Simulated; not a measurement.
# Collinear magnetic orders of Fe2Si, part 2 of 2

Aim: find out whether Fe2Si carries moments, and which collinear order costs least.

Plane-wave spin-polarised DFT; first run at PBEsol; each input names its own settings.

So far, largest site moment (μB): step 2 (start 1: ferro ++++) 2.61; step 3 (start 2: antiferro ++−−) 2.61; step 4 (order 3, typed as antiferro +−+−) 2.61; step 5 (start 4: antiferro q=(0,1/2,0) +−−++−+−) 2.55.

## 6. Order 5, typed as antiferro q=(0,1/2,1/2) +−+−−++−

Level of this step: PBEsol; plane-wave spin-polarised DFT, collinear, default PAW files, self-consistent single point.

This order needs a doubled cell of 12 atoms.

This run holds the same structure in another cell (c 8.332 → 8.789 Å, α 90.0 → 71.4°).

input.yaml

```yaml
crystal:
  lattice:
    - [2.797184, 0.0, 0.0]
    - [0.0, 5.594368, 0.0]
    - [0.0, 2.797184, 8.331661]
  atoms:
    - { symbol: Fe, position: [0.0, 0.586917, 0.826166], spin: 2.8 }
    - { symbol: Fe, position: [0.0, 0.086917, 0.826166], spin: -2.8 }
    - { symbol: Fe, position: [0.0, 0.913083, 0.173834], spin: 2.8 }
    - { symbol: Fe, position: [0.0, 0.413083, 0.173834], spin: -2.8 }
    - { symbol: Fe, position: [0.0, 0.75, 0.5], spin: -2.8 }
    - { symbol: Fe, position: [0.0, 0.25, 0.5], spin: 2.8 }
    - { symbol: Fe, position: [0.5, 0.25, 0.0], spin: 2.8 }
    - { symbol: Fe, position: [0.5, 0.75, 0.0], spin: -2.8 }
    - { symbol: Si, position: [0.5, 0.0840255, 0.331949] }
    - { symbol: Si, position: [0.5, 0.5840255, 0.331949] }
    - { symbol: Si, position: [0.5, 0.9159745, 0.668051] }
    - { symbol: Si, position: [0.5, 0.4159745, 0.668051] }
magnetization:
  spin_polarized: true
kpoints:
  mp_grid: { grid: [12, 6, 4] }
hamiltonian:
  xc: pbesol
scf:
  occupations: { method: fermi_dirac, width: 0.15 }
  lower_state_search: "off"
checkpoint:
  write: ground.run
  compress: false
  write_wavefunctions: false
  write_every: 100000
```

Launch:

```bash
$ dft run input.yaml --threads 4 --pin off --max-ram 8192MiB --backend cpu --events-out ev --progress --plain --runs-dir out
```

Numbers of over 12 decimals in the logs are rounded to 6 here.

Output:

```text
[...]
Crystal: 12 atoms, lattice volume = 130.378 Å³
Basis set: ecut = 420 eV, 2583 PW (Γ)
Bands: 101, of which v1, the nominal top of the filled ones, is band 72 counted from 1 (71 counted from 0)
Symmetry: 4 space group operations
[...]
k-points: 98 of 288
[...]
Starting moments: Σ|m| = 22.4 μB on 8 of 12 sites
[...]
Free energy (F): -38081.524058 eV
[...]
Internal energy: -38080.800613 eV  (E = F + TS)
E sigma→0 (E₀):  -38081.162335 eV
Entropy (-TS):   -0.723445 eV (-60.287 meV/atom)
Fermi energy:    17.999841 eV
[...]
[key lines of the parts left out:]
SCF converged after 30 iterations
Magnetization: 0.0000 μB (72.0000 up, 72.0000 down)
```

The job ended after 2.1 min (4 threads of AMD EPYC 7571, shared host; peak memory 1.7 GiB; 8 min of CPU time).

The run ends antiferromagnetic, with moments up to 2.55 μB; some typed moments fell under 0.15 μB, 27.6 meV an atom above the first run in free energy.

## 7. Run 6 (antiferro q=(0,0,1/2) +−+−−++−)

The cell is doubled to 12 atoms to hold this order.

This run holds the same structure in another cell (b 5.594 → 2.797 Å, c 8.789 → 16.663 Å, α 71.4 → 90.0°).

input.yaml, the sections that differ from step 6:

```yaml
crystal:
  lattice:
    - [2.797184, 0.0, 0.0]
    - [0.0, 2.797184, 0.0]
    - [0.0, 0.0, 16.663322]
  atoms:
    - { symbol: Fe, position: [0.0, 0.0, 0.413083], spin: 2.8 }
    - { symbol: Fe, position: [0.0, 0.0, 0.913083], spin: -2.8 }
    - { symbol: Fe, position: [0.0, 0.0, 0.086917], spin: 2.8 }
    - { symbol: Fe, position: [0.0, 0.0, 0.586917], spin: -2.8 }
    - { symbol: Fe, position: [0.0, 0.0, 0.25], spin: -2.8 }
    - { symbol: Fe, position: [0.0, 0.0, 0.75], spin: 2.8 }
    - { symbol: Fe, position: [0.5, 0.5, 0.0], spin: 2.8 }
    - { symbol: Fe, position: [0.5, 0.5, 0.5], spin: -2.8 }
    - { symbol: Si, position: [0.5, 0.5, 0.1659745] }
    - { symbol: Si, position: [0.5, 0.5, 0.6659745] }
    - { symbol: Si, position: [0.5, 0.5, 0.3340255] }
    - { symbol: Si, position: [0.5, 0.5, 0.8340255] }
kpoints:
  mp_grid: { grid: [12, 12, 2] }
# magnetization, hamiltonian, scf, checkpoint: as in step 6
```

Output:

```text
[...]
Crystal: 12 atoms, lattice volume = 130.378 Å³
Basis set: ecut = 420 eV, 2603 PW (Γ)
Bands: 101, of which v1, the nominal top of the filled ones, is band 72 counted from 1 (71 counted from 0)
Symmetry: 8 space group operations
[...]
k-points: 56 of 288
[...]
Starting moments: Σ|m| = 22.4 μB on 8 of 12 sites
[...]
Free energy (F): -38081.873305 eV
[...]
Internal energy: -38081.265826 eV  (E = F + TS)
E sigma→0 (E₀):  -38081.569566 eV
Entropy (-TS):   -0.607478 eV (-50.623 meV/atom)
Fermi energy:    17.922944 eV
[...]
[key lines of the parts left out:]
SCF converged after 34 iterations
Magnetization: 0.0000 μB (72.0000 up, 72.0000 down)
```

The job ended after 2.5 min (4 threads; peak memory 1.2 GiB; 9.9 min of CPU time).

The run ends antiferromagnetic, with moments up to 2.62 μB; some typed moments turned over, 1.49 meV an atom below the first run in free energy.

## 8. Energies of the orders

Lowest of the starts tried; no proof of the ground state; magnetic atoms are those with over 0.25 μB in the lowest state with moments; «order kept» is no where a typed moment turned over or fell under 0.15 μB. Ranking, by row:

| typed order | final state | order kept | energy over the lowest (meV an atom) | energy (meV a magnetic atom) | largest moment (μB) | net moment (μB a cell) | atoms |
| --- | --- | --- | --- | --- | --- | --- | --- |
| antiferro q=(0,0,1/2) +-+--++- | antiferromagnetic | no | 0 | 0 | 2.623 | 0 | 12 |
| antiferro ++-- | ferromagnetic | no | 1.486 | 2.972 | 2.612 | -4.439 | 6 |
| antiferro +-+- | ferromagnetic | no | 1.486 | 2.972 | 2.612 | -4.439 | 6 |
| ferro ++++ | ferromagnetic | no | 1.486 | 2.972 | 2.612 | 4.439 | 6 |
| antiferro q=(0,1/2,0) +--++-+- | antiferromagnetic | no | 28.88 | 57.75 | 2.55 | 0 | 12 |
| antiferro q=(0,1/2,1/2) +-+--++- | antiferromagnetic | no | 29.1 | 58.21 | 2.547 | 0 | 12 |

## 9. What came out

```
lowest state found                : antiferromagnetic (typed antiferro q=(0,0,1/2) +−+−−++−)
largest site moment in that state : 2.62 μB
net moment a cell in that state   : 0 μB
next state                        : ferromagnetic, 2.97 meV a magnetic atom higher
```

What this shows: Of the runs that finished, the antiferromagnetic state from the start «antiferro q=(0,0,1/2) +−+−−++−» lies lowest, with moments up to 2.62 μB, 3.0 meV a magnetic atom below the next, a ferromagnetic state. These are free energies at a smearing of 0.15 eV; extrapolated to zero width the step to the next state is 5.14 meV a magnetic atom.

What this leaves open: Only free energies at a smearing of 0.15 eV are compared; with states at the Fermi level the differences shift at zero width. Only 4 distinct collinear end states were compared; further patterns, canted and longer-period orders are not in the ranking. The cell is a computed entry of a database, at its computed volume; whether it is the phase that this substance takes at low temperature was not checked, so the results belong to this structure alone. The program's own search for lower states was off in the run that this rests on.

[Logs and program files are shortened in this print: banners, set-up blocks, solver, clock and traceback lines can be left out without a mark of their own.]

[Logs are printed without paths, hosts, clocks, repeated set-up lines and the standing remarks that a program may print on its own settings, such as how far it seeks lower states.]

[Hosts, paths, dates, database ids (printed as entryN), source tags and the programs' standing remarks are cut or masked in the printed files.]

[Where a cell is said to come from a database of computed structures, the database is the Materials Project.]
